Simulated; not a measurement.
# Knight shifts in Ge2Pt

Wanted: spin susceptibility and spin part of the Knight shift of Ge2Pt, from the response to a Zeeman field.

Main program and level: unnamed code; DFT, PBE, plane-wave PAW, default files (PAW set soft_2), collinear spin, scalar-relativistic.

### 1. Set-up

The structure is orthorhombic, space group Pnnm (No. 58). Conventional cell: a = 5.779 Å, b = 6.197 Å, c = 2.914 Å, α = 90.00°, β = 90.00°, γ = 90.00°. Pt has 6 Ge at 2.52 Å nearest. Nearest to Ge lie 1 Ge at 2.50 Å and 3 Pt at 2.52 Å. Farther neighbours are not listed.

The cell is an entry of the Crystallography Open Database; it need not be the form that is stable at ambient conditions.

### 2. The crystal in a Zeeman field

A field acting on the spins alone polarises the electrons at the Fermi level, and through exchange the cores. The spin density that this leaves at a nucleus gives the contact field (2μ₀/3) μB ρ_s, and its ratio to B is the isotropic contact shift K; the spin-dipolar anisotropy is not included. The field, 400 T, is far above laboratory fields so that the moment stands clear of numerical noise; it splits the spins by 46 meV, against a smearing of 70 meV. The net moment comes from states near the Fermi level, so the mesh must be dense.

File input.yaml:

```yaml
crystal:
  lattice:
    - [5.779, 0.0, 0.0]
    - [0.0, 6.197, 0.0]
    - [0.0, 0.0, 2.914]
  atoms:
    - { symbol: Pt, position: [0.5, 0.5, 0.5] }
    - { symbol: Pt, position: [0.0, 0.0, 0.0] }
    - { symbol: Ge, position: [0.67, 0.875, 0.5] }
    - { symbol: Ge, position: [0.33, 0.125, 0.5] }
    - { symbol: Ge, position: [0.83, 0.375, 0.0] }
    - { symbol: Ge, position: [0.17, 0.625, 0.0] }
kpoints:
  mp_grid: { grid: [6, 6, 12] }
scf:
  lower_state_search: "off"
  occupations: { method: fermi_dirac, width: 0.07 }
  convergence: { dr2_threshold: 1.0e-10 }
hamiltonian:
  xc: pbe
output:
  efg: { contact_densities: true, quadrupole_moments_barn: { Ge: -0.196 } }
  forces: false
  dos: { de: 0.02 }
  write_density: true
  write_potential: true
  elf: true
  volumetric_format: npy
magnetization:
  spin_polarized: true
  magnetic_field: 400
```

On the command line:

```sh
$ dft run input.yaml --threads 4 --pin off --max-ram 8192MiB --backend cpu --events-out ev --progress --plain --runs-dir out
```

Numbers of over 12 decimals in the logs are rounded to 6 here.

Log:

```text
[a pick of lines, long numbers rounded; other set-up, energy and force rows are left out]
Functional definition: PBE
Basis set: ecut = 420 eV, 2031 PW (Γ)
Symmetry: 8 space group operations
k-points: 112 of 432
SCF iter   1: F=—  HF=-42231.906624 eV  |F-HF|=—  |Δ(HF+E_count)|=         —  Δρ=6.15e-2 (↑6.14e-2 ↓6.15e-2)  dr2=2.46e1  dr2_m=1.70e-5  M=0.017 μB ∫|m|=0.017 μB  β_m=1.00  ethr=3.10e-3  ⟨swp⟩=5.8  Hψ=41218  notcnv=0  defer=82
preconditioner: auto → Kerker (q_TF=auto, 2.672 Å⁻¹)  [metal: Δε(μ)=0.040 eV  Ē_g=19.785 eV  σ=0.070 eV  W_gap=0.14  n_scr=38 (ndim 8)  ℏωp=31.7 eV  f_vac=0.000  D(μ)=0.74/eV (n_scr^D=4)]
SCF iter   2: F=—  HF=-42228.575908 eV  |F-HF|=—  |Δ(HF+E_count)|=    3.33e0  Δρ=2.81e-2 (↑2.77e-2 ↓2.81e-2)  dr2=4.57e0  dr2_m=1.19e-4  M=0.046 μB ∫|m|=0.046 μB  β_m=1.00  ethr=3.10e-3  ⟨swp⟩=2.0  Hψ=20437  notcnv=0  defer=586
SCF iter   3: F=—  HF=-42225.655781 eV  |F-HF|=—  |Δ(HF+E_count)|=    2.92e0  Δρ=2.29e-2 (↑2.29e-2 ↓1.92e-2)  dr2=1.39e-1  dr2_m=3.62e-1  M=3.026 μB ∫|m|=3.026 μB  ethr=3.10e-3  ⟨swp⟩=2.1  Hψ=17079  notcnv=0  defer=586
SCF iter   4: F=—  HF=-42227.617454 eV  |F-HF|=—  |Δ(HF+E_count)|=         —  Δρ=1.98e-2 (↑1.72e-2 ↓1.98e-2)  dr2=1.70e-1  dr2_m=2.49e-1  M=0.511 μB ∫|m|=0.539 μB  β_m=0.30  ethr=1.51e-4  ⟨swp⟩=2.4  Hψ=20291  notcnv=0  defer=539
SCF iter   5: F=—  HF=-42227.749774 eV  |F-HF|=—  |Δ(HF+E_count)|=   1.32e-1  Δρ=1.49e-2 (↑1.30e-2 ↓1.49e-2)  dr2=1.05e-1  dr2_m=1.39e-1  M=0.398 μB ∫|m|=0.419 μB  β_m=0.30  ethr=1.51e-4  ⟨swp⟩=1.0  Hψ=12005  notcnv=0  defer=539
SCF iter   6: F=—  HF=-42227.825988 eV  |F-HF|=—  |Δ(HF+E_count)|=   7.62e-2  Δρ=9.35e-3 (↑9.35e-3 ↓8.81e-3)  dr2=3.70e-3  dr2_m=7.73e-2  M=0.313 μB ∫|m|=0.332 μB  β_m=0.30  ethr=1.14e-4  ⟨swp⟩=2.0  Hψ=23562  notcnv=0  defer=539
SCF iter   7: F=—  HF=-42227.863755 eV  |F-HF|=—  |Δ(HF+E_count)|=   3.78e-2  Δρ=6.90e-3 (↑6.90e-3 ↓6.74e-3)  dr2=1.87e-3  dr2_m=4.39e-2  M=0.250 μB ∫|m|=0.265 μB  β_m=0.30  ethr=4.03e-6  ⟨swp⟩=2.1  Hψ=21838  notcnv=0  defer=539
SCF iter   8: F=—  HF=-42227.885631 eV  |F-HF|=—  |Δ(HF+E_count)|=   2.19e-2  Δρ=5.14e-3 (↑5.08e-3 ↓5.14e-3)  dr2=3.68e-4  dr2_m=2.49e-2  M=0.203 μB ∫|m|=0.215 μB  β_m=0.30  ethr=2.04e-6  ⟨swp⟩=2.0  Hψ=22330  notcnv=0  defer=539
SCF iter   9: F=—  HF=-42227.897497 eV  |F-HF|=—  |Δ(HF+E_count)|=   1.19e-2  Δρ=3.88e-3 (↑3.82e-3 ↓3.88e-3)  dr2=2.35e-4  dr2_m=1.41e-2  M=0.169 μB ∫|m|=0.178 μB  β_m=0.65  ethr=4.00e-7  ⟨swp⟩=2.0  Hψ=21367  notcnv=0  defer=539
SCF iter  10: F=—  HF=-42227.913931 eV  |F-HF|=—  |Δ(HF+E_count)|=   1.64e-2  Δρ=3.31e-4 (↑2.89e-4 ↓3.31e-4)  dr2=2.26e-5  dr2_m=8.64e-5  M=0.062 μB ∫|m|=0.063 μB  β_m=0.71  ethr=2.56e-7  ⟨swp⟩=3.0  Hψ=24267  notcnv=0  defer=539
SCF iter  11: F=—  HF=-42227.913938 eV  |F-HF|=—  |Δ(HF+E_count)|=         —  Δρ=3.43e-4 (↑3.43e-4 ↓3.37e-4)  dr2=8.82e-6  dr2_m=1.09e-4  M=0.045 μB ∫|m|=0.045 μB  β_m=0.71  ethr=2.46e-8  ⟨swp⟩=5.6  Hψ=33482  notcnv=0  defer=331
SCF iter  12: F=—  HF=-42227.914016 eV  |F-HF|=—  |Δ(HF+E_count)|=   7.88e-5  Δρ=1.56e-4 (↑1.56e-4 ↓1.47e-4)  dr2=2.98e-6  dr2_m=2.14e-5  M=0.051 μB ∫|m|=0.051 μB  β_m=0.85  ethr=9.59e-9  ⟨swp⟩=2.0  Hψ=23878  notcnv=0  defer=331
SCF iter  13: F=—  HF=-42227.914049 eV  |F-HF|=—  |Δ(HF+E_count)|=   3.27e-5  Δρ=4.84e-5 (↑3.47e-5 ↓4.84e-5)  dr2=3.30e-6  dr2_m=7.64e-7  M=0.054 μB ∫|m|=0.054 μB  β_m=0.72  ethr=3.24e-9  ⟨swp⟩=2.0  Hψ=22363  notcnv=0  defer=331
SCF iter  14: F=—  HF=-42227.914045 eV  |F-HF|=—  |Δ(HF+E_count)|=   3.59e-6  Δρ=1.08e-5 (↑9.03e-6 ↓1.08e-5)  dr2=1.92e-7  dr2_m=6.54e-8  M=0.055 μB ∫|m|=0.055 μB  β_m=0.86  ethr=3.24e-9  ⟨swp⟩=2.0  Hψ=20454  notcnv=0  defer=331
SCF iter  15: F=—  HF=-42227.914046 eV  |F-HF|=—  |Δ(HF+E_count)|=   1.27e-7  Δρ=3.64e-6 (↑2.73e-6 ↓3.64e-6)  dr2=4.62e-8  dr2_m=8.71e-10  M=0.055 μB ∫|m|=0.055 μB  β_m=0.84  ethr=2.09e-10  ⟨swp⟩=2.0  Hψ=21228  notcnv=0  defer=331
[...]
SCF converged after 19 iterations
Magnetization: 0.0551 μB (46.0276 up, 45.9724 down)
Absolute magnetization: 0.0552 μB (∫|ρ↑−ρ↓|, with the PAW one-centre terms)
Per-site moments (μB) at R_I (Å): [(0.00855194, 1.040270), (0.00855194, 1.040270), (0.00386852, 1.032145), (0.00386852, 1.032145), (0.00386852, 1.032145), (0.00386852, 1.032145)]
Free energy (F): -42227.914046 eV
Fermi energy:    14.592230 eV
--- PAW observables at the nuclei: V_zz in 10²¹ V/m², potentials from the cell's mean, atoms counted from 1 ---
  atom   1  Pt V_zz =   +13.596129   η = 0.2812   by run symmetry: allowed
            electrostatic potential = -16117.334400 V   contact ρ = 12084561.085719 e/Å³   contact ρ_s (e/Å³): all electrons +0.137340, valence +0.169417
  atom   2  Pt V_zz =   +13.596129   η = 0.2812   by run symmetry: allowed
            electrostatic potential = -16117.334400 V   contact ρ = 12084561.085719 e/Å³   contact ρ_s (e/Å³): all electrons +0.137340, valence +0.169417
  atom   3  Ge V_zz =    +8.754781   η = 0.9381   by run symmetry: allowed   C_q = -41.4912 MHz
            electrostatic potential = -4329.155793 V   contact ρ = 210261.844465 e/Å³   contact ρ_s (e/Å³): all electrons +0.063059, valence +0.061682
  atom   4  Ge V_zz =    +8.754781   η = 0.9381   by run symmetry: allowed   C_q = -41.4912 MHz
            electrostatic potential = -4329.155793 V   contact ρ = 210261.844465 e/Å³   contact ρ_s (e/Å³): all electrons +0.063059, valence +0.061682
  atom   5  Ge V_zz =    +8.754781   η = 0.9381   by run symmetry: allowed   C_q = -41.4912 MHz
            electrostatic potential = -4329.155793 V   contact ρ = 210261.844465 e/Å³   contact ρ_s (e/Å³): all electrons +0.063059, valence +0.061682
  atom   6  Ge V_zz =    +8.754781   η = 0.9381   by run symmetry: allowed   C_q = -41.4912 MHz
            electrostatic potential = -4329.155793 V   contact ρ = 210261.844465 e/Å³   contact ρ_s (e/Å³): all electrons +0.063059, valence +0.061682
--- Band table (eV; the first three rows and the last of 224) ---
  k-point 0 ↑: bands = ["-84.3765", "-84.3765", "-38.7153", "-38.7148", "-38.5458", "-38.5452", "-38.5239", "-38.5239", "-10.0462", "-10.0412", "-9.9711", "-9.9696", "-9.9365", "-9.9337", "-9.9293", "-9.9258", "-9.9048", "-9.9007", "-9.8964", "-9.8959", "-9.8870", "-9.8798", "-9.8622", "-9.8618", "-9.8386", "-9.8284", "-9.8001", "-9.7911", "1.9263", "4.1370", "6.0175", "6.1118", "7.5383", "8.5373", "8.7239", "9.9218", "10.1394", "10.9911", "11.1251", "11.3562", "11.4139", "12.0734", "12.1169", "12.1845", "12.2124", "12.4367", "16.0977", "18.9500", "19.8088", "20.0765", "20.5137", "20.8644", "20.9988", "23.1246", "23.5639", "23.5695"]
  k-point 1 ↑: bands = ["-84.3762", "-84.3762", "-38.7143", "-38.7138", "-38.5449", "-38.5444", "-38.5337", "-38.5337", "-10.0403", "-10.0354", "-9.9639", "-9.9622", "-9.9378", "-9.9344", "-9.9289", "-9.9264", "-9.9057", "-9.9018", "-9.8996", "-9.8949", "-9.8901", "-9.8834", "-9.8641", "-9.8641", "-9.8378", "-9.8278", "-9.7993", "-9.7908", "2.0536", "4.2503", "6.0699", "6.1790", "7.7281", "8.6224", "8.8865", "9.9720", "10.1736", "10.5783", "11.0153", "11.1614", "11.8114", "11.9485", "12.0778", "12.2319", "12.2578", "12.7970", "16.0902", "17.9172", "19.7658", "20.0038", "20.0868", "20.7493", "21.0773", "22.1250", "22.3286", "22.9907"]
  k-point 2 ↑: bands = ["-84.3752", "-84.3752", "-38.7117", "-38.7112", "-38.5605", "-38.5605", "-38.5426", "-38.5421", "-10.0252", "-10.0205", "-9.9468", "-9.9450", "-9.9427", "-9.9395", "-9.9258", "-9.9196", "-9.9108", "-9.9060", "-9.9016", "-9.8985", "-9.8944", "-9.8931", "-9.8702", "-9.8692", "-9.8354", "-9.8264", "-9.7972", "-9.7898", "2.4314", "4.5830", "6.2148", "6.3656", "8.2793", "8.8710", "9.3166", "9.9924", "10.1382", "10.2314", "10.7332", "11.0759", "11.6688", "11.7811", "12.0763", "12.3781", "12.7816", "13.3821", "15.8239", "16.4071", "17.9721", "19.6211", "20.0677", "20.5379", "20.7263", "21.0427", "21.7447", "22.1708"]
  k-point 111 ↓: bands = ["-84.3200", "-84.3200", "-38.6487", "-38.6487", "-38.6145", "-38.6145", "-38.4832", "-38.4832", "-9.9345", "-9.9345", "-9.9279", "-9.9279", "-9.8965", "-9.8965", "-9.8754", "-9.8754", "-9.8633", "-9.8633", "-9.8449", "-9.8449", "-9.8226", "-9.8226", "-9.8139", "-9.8139", "-9.7787", "-9.7787", "-9.7341", "-9.7341", "5.8096", "5.8096", "7.7638", "7.7638", "8.9488", "8.9488", "9.0555", "9.0555", "10.4023", "10.4023", "10.6355", "10.6355", "11.4157", "11.4157", "11.7964", "11.7964", "14.4595", "14.4595", "15.6696", "15.6696", "17.6141", "17.6141", "18.8376", "18.8376", "19.9910", "19.9910", "20.8513", "20.8513"]
```

Wall time 35 s (4 threads of Arm Neoverse V2, shared host); peak memory 1.1 GiB.

The moment is 0.0551 μB a cell, a spin susceptibility of 12.8 × 10⁻⁶ emu per mole of atoms. With 7.769 T for 1 e/Å³:

```csv
site,nucleus,contact shift (ppm),from valence states,rest (mostly cores)
Pt,195Pt,2670,3290,-623
Ge,73Ge,1220,1200,27
```

The split depends on the files: semicore shells that they treat as valence count in the first part.

Spin density in the ab plane at fractional z = 0.000, with atoms of Pt and Ge within 0.2 Å of it.

Ten even steps from '_' (0.01 × 1e-3 e/Å³) to '@' (5.60 × 1e-3 e/Å³), each cell a mean:
```
::**--____________________..****
......______________________..::
__......________________________
....::::..______________________
__..........____________________
________....____________________
..______________________________
....________________________....
....________________________....
..____________________________..
________________________________
______________________....______
______________________..::::....
________________________........
....________________________....
::++::______________________--::
++@@==____________________..####
```
Columns run along a (5.8 Å), rows up along b (6.2 Å). Atoms in or near the plane, at fractional coordinates: Pt at (0.00, 0.00), Ge at (0.83, 0.38), Ge at (0.17, 0.62).

### 3. Is the response linear?

The shift is a ratio that holds only while the moment grows in step with the field, so the field is doubled.

input.yaml, as its differences from that of step 2:

```diff
@@ -23,9 +23,4 @@
   forces: false
-  dos: { de: 0.02 }
-  write_density: true
-  write_potential: true
-  elf: true
-  volumetric_format: npy
 magnetization:
   spin_polarized: true
-  magnetic_field: 400
+  magnetic_field: 800
```

Log:

```text
[a pick of lines, long numbers rounded; other set-up, energy and force rows are left out]
[...]
Basis set: ecut = 420 eV, 2031 PW (Γ)
[... 1 set-up line as in the run before ...]
k-points: 112 of 432
[...]
SCF converged after 19 iterations
Magnetization: 0.1092 μB (46.0546 up, 45.9454 down)
Absolute magnetization: 0.1093 μB (∫|ρ↑−ρ↓|, with the PAW one-centre terms)
Per-site moments (μB) at R_I (Å): [(0.016883, 1.040270), (0.016883, 1.040270), (0.00768546, 1.032145), (0.00768546, 1.032145), (0.00768546, 1.032145), (0.00768546, 1.032145)]
Free energy (F): -42227.915950 eV
Fermi energy:    14.595771 eV
[...]
atom   1  Pt V_zz =   +13.657662   η = 0.2761   by run symmetry: allowed
[...]
atom   2  Pt V_zz =   +13.657662   η = 0.2761   by run symmetry: allowed
[...]
atom   3  Ge V_zz =    +8.754150   η = 0.9378   by run symmetry: allowed   C_q = -41.4882 MHz
[...]
atom   4  Ge V_zz =    +8.754150   η = 0.9378   by run symmetry: allowed   C_q = -41.4882 MHz
[...]
atom   5  Ge V_zz =    +8.754150   η = 0.9378   by run symmetry: allowed   C_q = -41.4882 MHz
[...]
atom   6  Ge V_zz =    +8.754150   η = 0.9378   by run symmetry: allowed   C_q = -41.4882 MHz
[...]
```

Run time: 31 s. Hardware: 4 threads; peak memory 1.1 GiB.

The moment goes from 0.0551 to 0.109 μB, a factor of 1.98, and the shift of Pt from 2670 to 2680 ppm. The response is linear on all sites, to 3 % of the larger of shift and valence part or 3 ppm; the largest move is +9 ppm, on Pt.

### 4. Other settings

Each row names what differs in the settings from the first run, the PAW files staying the same unless named (PBE, default files (PAW set soft_2), mesh 6×6×12, fermi dirac smearing of 0.07 eV, cutoff 420 eV, 400 T). Shifts in ppm; times on 4 threads of Arm Neoverse V2, shared host.

```csv
run,time,χ_s (10⁻⁶ emu/mol),Pt,Ge
first run,35 s,12.8,2670,1220
mesh 3×3×6,5.5 s,6.05,1990,407
mesh 5×4×9,13 s,14.0,2780,1120
1000 T,27 s,12.6,2690,1220
```

### 5. Outcome

| Item | Value |
| --- | --- |
| 195Pt contact shift | 2670 ppm |
| 73Ge contact shift | 1220 ppm |
| spin susceptibility | 12.8 × 10⁻⁶ emu per mole of atoms |

What this shows: The spin part of the Knight shift is 2670 ppm on Pt and 1220 ppm on Ge in the first run. For its size, with shifts under 60 ppm counted as 60, Ge moves most with the settings. No row of the table has a finer mesh on this cell, so the value may still hold a sampling error; the coarser mesh 5×4×9 differs by -9 % on Ge. Over the rows of this table on the first cell the shift spans 1990 to 2780 ppm on Pt and 407 to 1220 ppm on Ge. 1 further run of this session (failed, refused or on trial settings) is not shown. The orbital shift is left out; on d- and f-block metals such as Pt it can be large. Spin-orbit coupling is missing.

[Logs are printed without paths, hosts, clocks, repeated set-up lines and the standing remarks that a program may print on its own settings, such as how far it seeks lower states.]

[Hosts, paths, dates, database ids (printed as entryN), source tags and the programs' standing remarks are cut or masked in the printed files.]
